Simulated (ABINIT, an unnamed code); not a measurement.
Two runs on CdS (Greenockite).

```cif
data_structure
_symmetry_space_group_name_H-M 'P 1'
_symmetry_Int_Tables_number 1
_cell_length_a 4.1370
_cell_length_b 4.1370
_cell_length_c 6.7144
_cell_angle_alpha 90.000
_cell_angle_beta 90.000
_cell_angle_gamma 120.000
_cell_volume 99.52
loop_
_atom_site_label
_atom_site_type_symbol
_atom_site_fract_x
_atom_site_fract_y
_atom_site_fract_z
_atom_site_occupancy
Cd1 Cd 0.66667 0.33333 0.00000 1
Cd2 Cd 0.33333 0.66667 0.50000 1
S3 S 0.66667 0.33333 0.37500 1
S4 S 0.33333 0.66667 0.87500 1
```

The cell and positions come from the Crystallography Open Database and are kept as given unless a step says otherwise.

The first (ABINIT, G0W0 on PBE, norm-conserving files, 3×3×2 mesh, 171 bands, screening to 141.5 eV, Godby-Needs plasmon pole) moved the gap on the mesh from 1.22 eV to 2.07 eV.

**Question.** What gap does the second give (ABINIT, G0W0 on PBE, norm-conserving files, 3×3×2 mesh, 171 bands, screening to 141.5 eV, Engel-Farid plasmon pole)?

2.01 eV, that is −0.05 eV from the first. These two treatments agree here; that need not hold for other pole counts or grids.

In the G0W0 run levels were corrected at 1 k point alone, so a gap called «on the mesh» is the least over those, and an edge elsewhere would be missed.

The 3×3×2 mesh is coarse for this cell, which bears on the long-range parts of exchange and screening.

Wall times in the study that this comes from, which may hold more runs than are used here (ABINIT, PBE, CdS, 4 atoms, cutoff 47 Ha), all on 4 MPI ranks of Intel Xeon Platinum 8259CL at 2.50GHz (Skylake/Cascade Lake), shared host:

| run | k-mesh | bands | screening cutoff | frequencies | runs | wall time |
| --- | --- | --- | --- | --- | --- | --- |
| SCF | 6×6×4 | – | – | – | 1 | 3.4 min |
| states at fixed density | 3×3×2 | 420 | – | – | 1 | 22 min |
| screening | 3×3×2 | 171 | 5.2 Ha | plasmon pole | 1 | 3.6 min |
| G0W0 self-energy | 3×3×2 | 171 | 5.2 Ha | plasmon pole | 2 | 24 to 25 s each |

Each time is that of one step. Some steps read the files of earlier runs, which need not all be listed here.

[Paths, hosts, dates, memory and timing lines, banners, echoed tables and standing remarks are left out of the program output.]

[Logs are printed without paths, hosts, clocks, repeated set-up lines and the standing remarks that a program may print on its own settings, such as how far it seeks lower states.]

[Runs of the session that timed out or met a known fault of the program may be left out.]

[Hosts, paths, dates, database ids (printed as entryN), source tags and the programs' standing remarks are cut or masked in the printed files.]

[G0W0 gaps are taken among the corrected bands and points alone; a level outside them can change the order at an edge.]

[Where the unnamed code stands beside ABINIT at settings called matched, ABINIT's density can come from a denser mesh and the files from another edition; pairs whose starting gaps differed by over 0.03 eV were left out, so agreement reads better than it is.]
